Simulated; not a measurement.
# V_H in AlH3 (R-3c): charge-transition levels and formation energies

Wanted: the transition levels of a vacancy in AlH3 (R-3c), from a cell of 64 host atoms with 1 H taken out.

Main program and level: unnamed code; place-levels on r2SCAN runs: charge-transition levels and formation energies with image-charge correction and potential alignment at the atomic sites.

Most raw output is cut from this account.

### 1. Starting point

The cell holds 63 atoms: 16 Al and 47 H. Cell: a = 9.364 Å, b = 9.364 Å, c = 9.364 Å, α = 56.5°, β = 56.5°, γ = 56.5°. It derives from AlH3 (space group R-3c). Nearest the centre at fractional (0.375, 0.561, 0.689): Al57 at 1.71 Å, Al25 at 1.71 Å, H28 at 2.41 Å, H23 at 2.41 Å, H30 at 2.41 Å, H13 at 2.41 Å, H55 at 2.42 Å, H27 at 2.42 Å.

The host's dielectric constants go in as inputs: (4.62, 4.62, 4.82) for the electrons alone, (11.29, 11.29, 13.67) with the ions, computed on the host (DFPT, PBEsol).

The cell's shortest repeat is 8.9 Å.

### 2. Charge states

Levels follow from differences of total energies between charge states, each relaxed by itself.

Random displacements of about 0.05 Å break the site symmetry at the start, so that the relaxation can reach a distorted minimum if there is one. Forces are taken at the zone centre alone. The cell holds 1 electron more than the neutral one, with a uniform background that keeps it neutral on the whole.

One of the inputs; charge, spin and start change from state to state.

Contents of qm1.relax/input.yaml:

```yaml
crystal:
  lattice:
    - [4.43282731, 2.55929407, 7.84086129]
    - [-4.43282731, 2.55929407, 7.84086129]
    - [0.0, -5.11858805, 7.84086132]
  atoms:
    - { symbol: Al, position: [0.25, 0.25, 0.25] }
    - { symbol: Al, position: [0.0, 0.0, 0.0] }
    - { symbol: H, position: [0.18866411, 0.375, 0.06133589] }
[... 5 atom lines left out ...]
    - { symbol: Al, position: [0.25, 0.25, 0.75] }
[... 3 atom lines left out ...]
    - { symbol: H, position: [0.43866411, 0.31133589, 0.625] }
    - { symbol: H, position: [0.125, 0.43866411, 0.81133589] }
[... 3 atom lines left out ...]
    - { symbol: Al, position: [0.0, 0.5, 0.0] }
[... 4 atom lines left out ...]
    - { symbol: H, position: [0.31133589, 0.625, 0.43866411] }
[... 1 atom line left out ...]
    - { symbol: Al, position: [0.25, 0.75, 0.75] }
[... 1 atom line left out ...]
    - { symbol: H, position: [0.18866411, 0.875, 0.56133589] }
    - { symbol: H, position: [0.43866411, 0.81133589, 0.625] }
    - { symbol: H, position: [0.125, 0.93866411, 0.81133589] }
    - { symbol: H, position: [0.31133589, 0.625, 0.93866411] }
    - { symbol: H, position: [0.06133589, 0.68866411, 0.875] }
[... 5 atom lines left out ...]
    - { symbol: H, position: [0.625, 0.43866411, 0.31133589] }
[... 2 atom lines left out ...]
    - { symbol: Al, position: [0.75, 0.25, 0.75] }
[... 1 atom line left out ...]
    - { symbol: H, position: [0.68866411, 0.375, 0.56133589] }
[... 2 atom lines left out ...]
    - { symbol: H, position: [0.625, 0.43866411, 0.81133589] }
[... 1 atom line left out ...]
    - { symbol: H, position: [0.56133589, 0.18866411, 0.875] }
[... 1 atom line left out ...]
    - { symbol: Al, position: [0.5, 0.5, 0.0] }
[... 5 atom lines left out ...]
    - { symbol: H, position: [0.56133589, 0.68866411, 0.375] }
[... 1 atom line left out ...]
    - { symbol: Al, position: [0.5, 0.5, 0.5] }
[... 5 atom lines left out ...]
    - { symbol: H, position: [0.56133589, 0.68866411, 0.875] }
  host:
    repeats: [2, 2, 2]
    atoms:
      - { symbol: Al, position: [0.5, 0.5, 0.5] }
      - { symbol: Al, position: [0.0, 0.0, 0.0] }
      # ... 6 more atoms of the perfect host
total_charge: -1
basis:
  ecutwfc: 500
  xc_grid: 2
hamiltonian:
  xc: r2scan
kpoints:
  mp_grid: { grid: [1, 1, 1] }
scf:
  occupations: { method: fixed }
  max_iter: 80
output:
  forces: true
  charged_corrections:
    epsilon: [4.62, 4.62, 4.82]
    static_epsilon: [11.29, 11.29, 13.67]
    defect_position: [0.375, 0.55869, 0.69131]
relax:
  f_tol: 0.03
  max_steps: 80
  random_displacement: { amplitude: 0.05, seed: 4256 }
checkpoint:
  write: "../qm1.relax.run"
  compress: false
  write_wavefunctions: true
  write_every: 100000
```

Run with:

```sh
$ dft run input.yaml --threads 2 --pin off --max-ram 3768MiB --backend cpu --events-out ev --progress --plain --runs-dir out
```

The relaxed structure is kept and the sampling changed to a 2×2×2 shifted mesh.

The run of this state that the levels use, under r2SCAN:

Contents of qm1.point/input.yaml:

```yaml
crystal:
  checkpoint: "../qm1.relax.run"
  host: checkpoint
total_charge: -1
basis:
  ecutwfc: 500
  xc_grid: 2
hamiltonian:
  xc: r2scan
kpoints:
  mp_grid: { grid: [2, 2, 2], shift: [0.5, 0.5, 0.5] }
scf:
  occupations: { method: fermi_dirac, width: 0.01 }
  max_iter: 80
output:
  forces: true
  eigenvalues: true
  charged_corrections:
    epsilon: [4.62, 4.62, 4.82]
    static_epsilon: [11.29, 11.29, 13.67]
    defect_position: [0.375, 0.55869, 0.69131]
  eigenstates: { localisation: true }
  populations: true
  band_densities: [{ bands: [v1, v1] }, { bands: [c1, c1] }]
  write_density: true
  write_potential: true
  volumetric_format: npy
checkpoint:
  read: "../qm1.relax.run"
  write: "../qm1.point.run"
  compress: false
  write_wavefunctions: false
  write_every: 100000
```

Relaxations under r2SCAN at the zone centre alone; times on 2 threads of Arm Neoverse V2, shared host:

| charge | moment (μB) | occupations | outcome | steps | largest displacement against the far atoms (Å) | time |
| --- | --- | --- | --- | --- | --- | --- |
| −1 | 0 | fixed | converged | 8 | 0.32 | 63 s |
| 0 | 1 | fixed | converged | 4 | 0.07 | 90 s |
| +1 | 0 | fixed | converged | 5 | 0.32 | 39 s |

Single points under r2SCAN at a 2×2×2 shifted mesh; times on 2 threads of Arm Neoverse V2, shared host:

| charge | moment (μB) | occupations | outcome | time |
| --- | --- | --- | --- | --- |
| −1 | 0 | fermi-dirac | converged | 44 s |
| 0 | 1 | fermi-dirac | converged | 2.3 min |
| +1 | 0 | fermi-dirac | converged | 45 s |

Distances (Å) from the ideal centre to the nearest atoms after relaxation with r2SCAN:

```csv
charge,moment (μB),1.,2.,3.,4.,5.,6.
−1,0,Al 1.39,Al 1.40,H 2.41,H 2.41,H 2.42,H 2.43
0,1,Al 1.66,Al 1.67,H 2.35,H 2.35,H 2.39,H 2.39
+1,0,Al 2.02,Al 2.03,H 2.30,H 2.31,H 2.34,H 2.34
```

### 3. Levels against the band edges, r2SCAN

A charged cell interacts with its images and the background, and its potential has another zero than the host's. place-levels removes the first by a point-charge model, screened by the static dielectric constant since the ions have relaxed around the charge, and the second by comparing potentials at atoms far from the defect.

The host is a run of the defect-free crystal in the same cutoffs, grids and k-points, so that basis and sampling errors cancel in part in the differences. The host is run in a cell of 8 atoms on a matching mesh. Its band edges are searched through the zone by a band path, so the gap is smaller than, or equal to, that on the mesh. Chemical potentials are energies per atom of H (H2 molecule), run with the same functional and cutoff.

Contents of levels.point.yaml:

```yaml
host:
  run: host.point.run
states: [qm1.point.run, q0_M1.point.run, qp1.point.run]
geometry_from:
  qm1.point.run: qm1.relax.run
  q0_M1.point.run: q0_M1.relax.run
  qp1.point.run: qp1.relax.run
  host.point.run: host.relax.run
chemical_potentials:
  H:
    energy: -15.945667
    dataset: "<sha256 of the dataset>"
```

Run with:

```sh
$ dft place-levels levels.point.yaml -- --threads 2 --pin off --max-ram 3768MiB
```

It took 0.16 s on 2 threads of Arm Neoverse V2, shared host.

Under r2SCAN the gap is 3.03 eV, (+1/0) 2.81, (0/−1) 2.96 eV.

Levels between the charges placed, in eV above the valence top:

```
        gap (eV)  (+1/0)  (0/−1)
r2SCAN      3.03    2.81    2.96
```

Corrections by state:

```
charge  moment (μB)  image terms and alignment (eV)  band filling (eV)                                  ε used  over the lowest of its charge, as the program ranks them, band filling apart (eV)
    +1          0.0                           0.149                  -  principal values (11.29, 11.29, 13.67)                                                                              0.000
     0          1.0                           0.000                  -                                       -                                                                              0.000
    −1          0.0                           0.213                  -  principal values (11.29, 11.29, 13.67)                                                                              0.000
```

From the program's caveats on the states, each cut to its opening words:

- charge +1, −1: how wide its charge is, is not read beside other atoms or cores, and a band state would take no correction
- charge +1, 0 (1 μB), −1: its alignment with the host at atomic sites is doubtful: the cell is too small to show whether the defect's potential has decayed: take a larger one
- charge +1: its sublattices stand up to 0.0139 Å off the host's, which by the two runs' forces adds about +0.02 eV to its energy against the host's, and moves the band [...]
- charge 0 (1 μB), −1: its alignment with the host at atomic sites is doubtful: the bonds of the host's hydrogens, which are not read, differ in the charged cell from the host's by [...]
- charge 0 (1 μB): its sublattices stand up to 0.0162 Å off the host's, which by the two runs' forces adds about +0.03 eV to its energy against the host's, and moves the band [...]
- charge 0 (1 μB): flagged: stability check not made
- charge −1: the host's ions (past the first shell or, of a walk that freed a part, those that it held) aren't shown at rest: they stand up to 0.161 Å off their sites, 0.08 [...]
- charge −1: its sublattices stand up to 0.0191 Å off the host's, which by the two runs' forces adds about +0.04 eV to its energy against the host's, and moves the band [...]

The host's formation energy from the elements is -0.067 eV per atom; it sets how far the chemical potentials can move.

Limit set by the element alone; other compounds of these elements are not counted. Chemical potentials from the elements' reference states: Al 0.00 eV, H -0.09 eV. Formation energy by charge state (Al-rich; gap 3.03 eV):

| charge | at valence top (eV) | at conduction bottom (eV) | correction included (eV) |
| --- | --- | --- | --- |
| +1 | -1.47 | 1.56 | 0.15 |
| 0 | 1.34 | 1.34 | 0.00 |
| −1 | 4.30 | 1.27 | 0.21 |

```json
{"Fermi level (eV)": "0.00", "lowest formation energy (eV)": "-1.47"}
{"Fermi level (eV)": "0.28", "lowest formation energy (eV)": "-1.20"}
{"Fermi level (eV)": "0.55", "lowest formation energy (eV)": "-0.92"}
{"Fermi level (eV)": "0.83", "lowest formation energy (eV)": "-0.65"}
{"Fermi level (eV)": "1.10", "lowest formation energy (eV)": "-0.37"}
{"Fermi level (eV)": "1.38", "lowest formation energy (eV)": "-0.10"}
{"Fermi level (eV)": "1.66", "lowest formation energy (eV)": "0.18"}
{"Fermi level (eV)": "1.93", "lowest formation energy (eV)": "0.46"}
{"Fermi level (eV)": "2.21", "lowest formation energy (eV)": "0.73"}
{"Fermi level (eV)": "2.48", "lowest formation energy (eV)": "1.01"}
{"Fermi level (eV)": "2.76", "lowest formation energy (eV)": "1.28"}
{"Fermi level (eV)": "3.03", "lowest formation energy (eV)": "1.27"}
```

Limit set by the element alone; other compounds of these elements are not counted. Chemical potentials from the elements' reference states: H 0.00 eV, Al -0.27 eV. Formation energy by charge state (H-rich; gap 3.03 eV):

```
charge  at valence top (eV)  at conduction bottom (eV)  correction included (eV)
    +1                -1.38                       1.65                      0.15
     0                 1.43                       1.43                      0.00
    −1                 4.39                       1.36                      0.21
```

```csv
Fermi level (eV),lowest formation energy (eV)
0.00,-1.38
0.28,-1.11
0.55,-0.83
0.83,-0.56
1.10,-0.28
1.38,-0.01
1.66,0.27
1.93,0.55
2.21,0.82
2.48,1.10
2.76,1.37
3.03,1.36
```

### 4. The same at the relaxations' own k-points

The relaxations' own energies give the levels at their sampling, for comparison.

Contents of levels.relax_mesh.yaml:

```yaml
host:
  run: host.relax.run
states: [qm1.relax.run, q0_M1.relax.run, qp1.relax.run]
chemical_potentials:
  H:
    energy: -15.945667
    dataset: "<sha256 of the dataset>"
```

Run with:

```sh
$ dft place-levels levels.relax_mesh.yaml -- --threads 2 --pin off --max-ram 3768MiB
```

Run time: 0.09 s. Hardware: 2 threads.

Levels between neighbouring charges, in eV above the valence top:

```csv
,gap (eV),(+1/0),(0/−1)
the zone centre alone,3.01,2.87,3.03
a 2×2×2 shifted mesh,3.03,2.81,2.96
```

Going from the zone centre alone to a 2×2×2 shifted mesh moves the levels that carry no band-filling term by up to 0.06 eV and formation energies against the elements by up to 0.10 eV.

### 5. Placing the levels, PBEsol

PBEsol on the same structure is run to see how far the result rests on the functional, though not on the errors that semilocal functionals share; the sampling changes too, to the zone centre alone, so differences hold both changes.

qm1.pbesol/input.yaml, as its differences from qm1.point/input.yaml of step 2:

```diff
@@ -5,8 +5,8 @@
 basis:
-  ecutwfc: 500
+  ecutwfc: 420
   xc_grid: 2
 hamiltonian:
-  xc: r2scan
+  xc: pbesol
 kpoints:
-  mp_grid: { grid: [2, 2, 2], shift: [0.5, 0.5, 0.5] }
+  mp_grid: { grid: [1, 1, 1] }
 scf:
@@ -27,5 +27,5 @@
   volumetric_format: npy
+  elf: true
 checkpoint:
-  read: "../qm1.relax.run"
-  write: "../qm1.point.run"
+  write: "../qm1.pbesol.run"
   compress: false
```

Run time: 4.4 s. Hardware: 2 threads; peak memory 0.54 GiB; 8.3 s of CPU time.

Contents of levels.pbesol.yaml:

```yaml
host:
  run: host.pbesol.run
states: [qm1.pbesol.run, q0_M1.pbesol.run, qp1.pbesol.run]
geometry_from:
  qm1.pbesol.run: qm1.relax.run
  q0_M1.pbesol.run: q0_M1.relax.run
  qp1.pbesol.run: qp1.relax.run
  host.pbesol.run: host.relax.run
chemical_potentials:
  H:
    energy: -15.609288
    dataset: "<sha256 of the dataset>"
```

Run with:

```sh
$ dft place-levels levels.pbesol.yaml -- --threads 2 --pin off --max-ram 3768MiB
```

Elapsed: 0.16 s, on 2 threads.

Under PBEsol the gap is 2.17 eV, (+1/0) 2.49 (outside the gap), (0/−1) 2.38 (outside the gap) eV.

### 6. What a wrong or other choice does

In this try the input is made faulty on purpose, to show what that does.

Another version of the file is tried.

levels.try0.yaml is levels.point.yaml with these lines changed:

```diff
+defect_position:
+  qm1.point.run: [0.875, 0.0587, 0.1913]
+  qp1.point.run: [0.875, 0.0587, 0.1913]
```

Run with:

```sh
$ dft place-levels levels.try0.yaml -- --threads 2 --pin off --max-ram 3768MiB
```

The job ended after 0.15 s (2 threads of Arm Neoverse V2, shared host).

The change: the charge placed away from the defect.

No levels were formed: the file was rejected.

### 7. The ladder

Levels between neighbouring charges, in eV above each run's own valence top:

```
                                                gap (eV)  (+1/0)  (0/−1)  CPU time a state at this stage (restarts are quicker than cold starts)
                    r2SCAN, 2×2×2 shifted mesh      3.03    2.81    2.96                                                                 2.5 min
PBEsol on r2SCAN structures, zone centre alone      2.17    2.49    2.38                                                                    19 s
```

### 8. Results

```yaml
gap_of_the_host: 3.03 eV (r2SCAN)
level_plus_1_over_0: 2.81 eV above the valence top
level_0_minus_1: 2.96 eV above the valence top
lowest_of_the_charges_placed_just_above_the_valence_top_0p02_ev: +1
lowest_of_the_charges_placed_just_below_the_conduction_bottom_0p02_ev: −1
lowest_formation_energy_at_mid_gap_of_the_charges_run_al_rich: 0.04 eV
lowest_formation_energy_at_mid_gap_of_the_charges_run_h_rich: 0.13 eV
```

**Reading.** Of the charges placed (−1, 0 and +1), the lowest changes at 2.81 eV (+1/0) and 2.96 eV (0/−1) above the valence top, in a gap of 3.03 eV. (0/−1) lies nearer to a band edge than the share of the finite-size correction in it (0.21 eV), and that correction holds for a localised charge alone. (0/−1) lies 0.07 eV from a band edge, less than the doubt on such levels. Charges above +1 and below −1 were not placed, so these runs say nothing of levels that involve them. States placed: +1 at 0 μB; 0 at 1 μB; −1 at 0 μB. Other spin states or structures, where not listed, weren't placed. Going from the zone centre alone to a 2×2×2 shifted mesh moves the levels that carry no band-filling term by up to 0.06 eV and formation energies against the elements by up to 0.10 eV. The program doubts the alignment of potentials for at least one state, a sign that the cell is small. Keep in mind: the images are only 8.9 Å apart; r2SCAN makes the gap too small and tends to spread out bound carriers; force components of up to 0.15 eV/Å remain in a run at the final settings.

[Logs are printed without paths, hosts, clocks, repeated set-up lines and the standing remarks that a program may print on its own settings, such as how far it seeks lower states.]

[Hosts, paths, dates, database ids (printed as entryN), source tags and the programs' standing remarks are cut or masked in the printed files.]

[Where a table of states has a column of steps, it counts the stored structures, which are thinned; the runs took as many ionic steps or more.]

[A defect's name tells the site on which it was built; relaxed atoms can leave that site.]

[For some hosts the program warned that the k-mesh of the response run may be too coarse for force constants and the static dielectric constant; such warnings are not shown here.]
